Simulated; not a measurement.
# V_Sr (0) in a 56-atom cell of SrAl2S4 (Cccm), part 2 of 2

How does the lattice of SrAl2S4 (Cccm) respond to V_Sr at charge 0, and which states lie at the filling edge? The model is a cell of 56 host atoms with 1 Sr taken out.

Plane-wave PAW DFT, PBEsol; relaxation and single points of a defect supercell.

So far: Starting point; Geometry, PBEsol.

## (3) Single point on the relaxed structure

Level of this step: plane-wave PAW DFT, PBEsol; single point of a neutral defect supercell on the structure relaxed with PBEsol.

The relaxed structure is kept and the sampling changed to a 2×2×2 shifted mesh. This run also reports how far each state near the gap is spread.

The sampling is now a 2×2×2 shifted mesh.

Input file q0.point/input.yaml:

```yaml
crystal:
  checkpoint: "../q0.relax.run"
  host: checkpoint
basis:
  ecutwfc: 420
  xc_grid: 2
hamiltonian:
  xc: pbesol
kpoints:
  mp_grid: { grid: [2, 2, 2], shift: [0.5, 0.5, 0.5] }
scf:
  occupations: { method: fermi_dirac, width: 0.01 }
  max_iter: 100
output:
  forces: true
  eigenvalues: true
  charged_corrections:
    epsilon: [5.15, 4.65, 4.64]
    static_epsilon: [9.32, 8.46, 7.92]
    defect_position: [0.875, 0.375, 0.125]
  eigenstates: { localisation: true }
  populations: true
  band_densities: [{ bands: [v1, v1] }, { bands: [c1, c1] }]
  write_density: true
  write_potential: true
  volumetric_format: npy
  elf: true
checkpoint:
  read: "../q0.relax.run"
  write: "../q0.point.run"
  compress: false
  write_wavefunctions: false
  write_every: 100000
```

Launch:

```sh
dft run input.yaml --threads 4 --pin off --max-ram 7536MiB --backend cpu --events-out ev --progress --plain --runs-dir out
```

Numbers of over 12 decimals in the logs are rounded to 6 here.

The program printed:

```text
[...]
crystal.checkpoint: the structure is that of <dir>, a `relax` run, at its step 7: its result, under pbesol at a charge of 0 e; 55 atoms read, 0 with a starting moment; crystal.structure_sha256 for this input is
[...]
Crystal: 55 atoms, lattice volume = 1277.713 Å³
Basis set: ecut = 420 eV, 24919 PW (Γ), exchange–correlation on 200×162×160 points (8 copies of the dense FFT grid, shifted against one another)
Bands: 210, of which v1, the nominal top of the filled ones, is band 155 counted from 1 (154 counted from 0)
Symmetry: 1 space group operations
[...]
k-points: 4 of 8 (time reversal used)
[...]
Stability of the state it starts from, as read at its close in the unpolarized treatment: not read negative (Ritz values of 1 − χ₀K, real part plus size of imaginary part, from 1.0 to 1.1, by its mixing steps under no symmetry)
[...]
iter 1 solved again at ethr=3.02e-5 eV; its pass at ethr=3.10e-3 eV (dr2=9.36e-2 eV) is discarded
[...]
SCF iter  10: F=-61229.484225 eV  HF=-61229.484225 eV  |F-HF|=2.03e-8  |Δ(HF+E_count)|=   1.71e-8  Δρ=7.44e-7  dr2=2.29e-8  ethr=3.23e-11  ⟨swp⟩=16.5  Hψ=6690  notcnv=0
SCF 1 converged in 10 iterations: F = -61229.484225 eV  dr2 = 2.29e-8
[...]
SCF converged after 10 iterations
Free energy (F): -61229.484225 eV
[...]
Internal energy: -61229.477407 eV  (E = F + TS)
E sigma→0 (E₀):  -61229.480816 eV
Entropy (-TS):   -0.006818 eV (-0.124 meV/atom)
Fermi energy:    4.004506 eV
[...]
--- Forces (eV/Å), atoms counted from 1 ---
  atom   1  Sr    -0.00670741    -0.00056850     0.00994535
  atom   2  Sr     0.00304558     0.03321719    -0.05264492
  [... 16 atoms left out ...]
  atom  19  Al    -0.01512710    -0.01775904     0.04833353
  atom  20  Al     0.07347109     0.04976123    -0.05350547
  [... 5 atoms left out ...]
  atom  26  S      0.00663143     0.00278895     0.03361029
  [... 3 atoms left out ...]
  atom  30  S     -0.01891725     0.00663884    -0.00898087
  [... 3 atoms left out ...]
  atom  34  S     -0.00418303    -0.01471276     0.01714315
  [... 2 atoms left out ...]
  atom  37  S     -0.00931018     0.01100169     0.04882108
  [... 4 atoms left out ...]
  atom  42  S     -0.00153839    -0.03919447    -0.00211432
  atom  43  S     -0.02959309    -0.00852220    -0.03057669
  atom  44  S      0.00020565     0.00110579     0.00066597
  [... 1 atom left out ...]
  atom  46  S      0.03215530    -0.02776264    -0.00294794
  [... 9 atoms left out ...]
  max |Σ_I F_I| component: 1.03e-5 eV/Å
--- Band table (eV) ---
[...]
[... further k-points left out ...]
--- Löwdin populations: 55 sites ---
  site symbol       q [e]
     0     Sr      8.3269
     1     Sr      8.3190
  [... 16 atoms left out ...]
    18     Al      2.4212
    19     Al      2.4220
  [... 5 atoms left out ...]
    25      S      6.4310
  [... 3 atoms left out ...]
    29      S      6.4320
  [... 3 atoms left out ...]
    33      S      6.4351
  [... 2 atoms left out ...]
    36      S      6.4339
  [... 4 atoms left out ...]
    41      S      6.4291
    42      S      6.4366
    43      S      6.4302
  [... 1 atom left out ...]
    45      S      6.4345
  [... 9 atoms left out ...]
  spilling = 0.012353 (of n_electrons = 310.000000)
--- Band densities, each state counted as filled ---
  window                                       electrons  max residual (eV)  cut levels
  bands: [v1, v1]                               2.000000             4.8e-9           0
  bands: [c1, c1]                               2.000000             1.2e-6           0
```

The job ended after 92 s (4 threads of Arm Neoverse V1, shared host; peak memory 4.7 GiB; 5.8 min of CPU time).

Under PBEsol at a 2×2×2 shifted mesh the largest force component on this structure is 0.10 eV/Å.

From eigenstates.tsv, first k-point; energies on the run's zero. The participation number counts the atoms that a state is spread over, of 55; bands count from 0.

```tsv
spin	band	energy (eV)	occupation	participation	largest share on	share
both	149	3.691	2.00	18.8	S42	0.14
both	150	3.743	2.00	17.0	S30	0.13
both	151	3.893	2.00	34.1	S26	0.07
both	152	3.943	2.00	33.9	S37	0.05
both	153	3.966	1.96	34.2	S43	0.05
both	154	4.017	0.44	25.1	S37	0.08
both	155	4.073	0.00	23.9	S26	0.09
both	156	8.084	0.00	36.6	Sr5	0.07
both	157	8.161	0.00	34.0	Sr4	0.08
both	158	8.220	0.00	41.9	Al17	0.05
both	159	8.280	0.00	49.9	Sr6	0.04
```

Löwdin populations of the atoms near the centre, and their excess over far atoms of the same element, which can also hold differences between inequivalent host sites (the log counts sites from 0):

```tsv
atom	distance from the centre (Å)	electrons	excess
S37	3.07	6.434	-0.120
S34	3.08	6.435	-0.119
S30	3.10	6.432	-0.122
S26	3.13	6.431	-0.123
S46	3.14	6.435	-0.119
S43	3.14	6.437	-0.117
S44	3.16	6.430	-0.124
S42	3.18	6.429	-0.125
```

ELF in the ab plane at fractional z = 0.125, through the centre, with atoms of Sr and Al and S within 0.45 Å of it. It is the smooth field of the valence electrons, not physical close to the nuclei.

Ten even steps from '0' (0.00) to '9' (0.91), each cell a mean:
```
11268998851278751000012379998751000000000
22101577631289888400112113687531000000000
12200013320158516850012200013310000000000
01220003542116854883001220002432100000000
00011127988742379985000121015887531000000
10000126899997313552000001137999886310011
66421013689768961001255420014799889841024
89986301379745996102689986201589868984015
89999962037998998412699999851158988997213
58987997302699998510378867996114899998411
26886699730147887410147876899610368987310
13689899862002343100025899999840013543100
11368999863100000000112479998741000000000
12112688642000000000122002576421000000000
12210013320000000000012200013210000000000
01220001432100000000001210014542100000000
00011014887542000000000111148997642000000
10000126999987410001110000147999987300001
66421013699989862013665410015898789841014
89987310379878995103799985202588548984014
79999972137998998412699999841268988997203
58987998302799998510379878985115899998301
26886689830136787410147875898511368886200
13799889950011122100014799999740013442100
```
Columns run along a (14.7 Å), rows up along b (12.0 Å). Atoms in or near the plane, at fractional coordinates: Sr at (0.38, 0.88), Al at (0.12, 0.88), Al at (0.63, 0.38), Al at (0.13, 0.37), Al at (0.63, 0.87), S at (0.33, 0.67), S at (0.82, 0.17), S at (0.84, 0.66), S at (0.09, 0.08), S at (0.58, 0.59), S at (0.08, 0.58), S at (0.58, 0.08).

Electrostatic potential energy in the ab plane at fractional z = 0.125, through the centre, with atoms of Sr and Al and S within 0.45 Å of it. With pseudopotentials it is smooth inside the atoms' cores, unlike the true potential.

Ten even steps from '0' (-32 eV) to '9' (11 eV), each cell a mean:
```
87556777888754467899987766778999999999999
87455568998730003689987544578999999999999
98557756899851000168998646656899999999999
99865654789885100027899755664689999999999
99987545688888731026899986544588999999999
99999877775568887667889998776777789999999
99999999873003788888889999998873136899999
98889999985100279999988789999984001589999
97435799998620158999985225899998510279999
97300269999986578999986100389999975578999
98720027999999999999998510048999999999999
98874226899999999999988764358999999999999
88766778899999999999986556788999999999999
97544568999999999999986455578999999999999
98646655899999999999997557656899999999999
99865664689999999999999755655799999999999
99986544578999999999999986555788999999999
99999876777789999999999999877765689999999
99999998875225899999999999999850026899999
99889999986101489999988889999972001599999
98534799998621268999985336899997300279999
98400168999986578999986100489999875579999
99730016899988889999998510048999999899999
88875225888877889999998863247999999999999
```
Columns run along a (14.7 Å; values clipped at the 3rd and 97th percentile), rows up along b (12.0 Å). Atoms in or near the plane, at fractional coordinates: Sr at (0.38, 0.88), Al at (0.12, 0.88), Al at (0.63, 0.38), Al at (0.13, 0.37), Al at (0.63, 0.87), S at (0.33, 0.67), S at (0.82, 0.17), S at (0.84, 0.66), S at (0.09, 0.08), S at (0.58, 0.59), S at (0.08, 0.58), S at (0.58, 0.08).

Valence density in the ab plane at fractional z = 0.125, through the centre, with atoms of Sr and Al and S within 0.45 Å of it. It is the smooth field of the valence electrons, not physical close to the nuclei.

Ten even steps from '0' (0.0 e/Å³) to '9' (2.5 e/Å³), each cell a mean:
```
00001222100123310000000011221000000000000
00000011000138984100000000110000000000000
00000000000027979610000000000000000000000
00000000000002799941000000000000000000000
00000001111100146741000000000110000000000
00000000123321001111000000001122210000000
00000000124443200000000000000124432100000
01110000012433320000011110000013443210000
02333100001234421000013432100001344320000
01344320000012221000012444310000122321000
00234432000000000000001244431000000110000
00123432100000000000000123331000000000000
00011221100000000000000011211000000000000
00000111000000000000000000010000000000000
00000000000000000000000000000000000000000
00000000000000000000000000000000000000000
00000000111000000000000000001111000000000
00000000122210000000000000001233210000000
00000000013432100000000000000134432100000
01110000012444310000011110000024334200000
01333100001234421000012332100001344310000
01344421000012321000012444310000123210000
00234442100000110000001344431000000100000
00123443100000000000000123431000000000000
```
Columns run along a (14.7 Å), rows up along b (12.0 Å). Atoms in or near the plane, at fractional coordinates: Sr at (0.38, 0.88), Al at (0.12, 0.88), Al at (0.63, 0.38), Al at (0.13, 0.37), Al at (0.63, 0.87), S at (0.33, 0.67), S at (0.82, 0.17), S at (0.84, 0.66), S at (0.09, 0.08), S at (0.58, 0.59), S at (0.08, 0.58), S at (0.58, 0.08).

From the caveats of place-levels on the PBEsol run of this state at a 2×2×2 shifted mesh, each cut to its opening words:

- charge 0: its displacements don't fall off away from the defect: farther atoms stand 0.015 Å off the host's places

## (4) Summary of results

```json
{
 "charge": "0",
 "total moment": "none, the run has no spin polarisation",
 "energy gained in the first finished relaxation of this state as set up": "0.78 eV, from the randomly displaced start",
 "largest displacement from the ideal sites": "0.13 Å",
 "atoms nearest to the centre": "S 3.07, S 3.08, S 3.10, S 3.13, S 3.14, S 3.14, S 3.16, S 3.18 Å",
 "states at the filling edge": "filled in part"
}
```

**Reading.** At charge 0 the cell relaxes by 0.78 eV from its start (a figure that depends in part on that start) in its first finished relaxation; after the last one (PBEsol) atoms stand up to 0.13 Å from the ideal sites. place-levels (PBEsol) holds charge 0 at 0 μB (lowest) and 2 μB (0.02 eV over the lowest), and puts (+1/0) at 0.00 eV (with band filling) and (0/−1) at 0.20 eV above the valence top, with a gap of 3.80 eV. The energy fell by 0.776 eV from the randomly displaced start; against the sites as typed, Al19 ends farthest off, by 0.13 Å, once the mean shift is taken out. Under PBEsol at a 2×2×2 shifted mesh, some levels at the filling edge are filled in part, under a smearing of 0.01 eV. Limits: PBEsol makes the gap too small and tends to spread out bound carriers.

[Logs are printed without paths, hosts, clocks, repeated set-up lines and the standing remarks that a program may print on its own settings, such as how far it seeks lower states.]

[Hosts, paths, dates, database ids (printed as entryN), source tags and the programs' standing remarks are cut or masked in the printed files.]

[A defect's name tells the site on which it was built; relaxed atoms can leave that site.]

[For some hosts the program warned that the k-mesh of the response run may be too coarse for force constants and the static dielectric constant; such warnings are not shown here.]
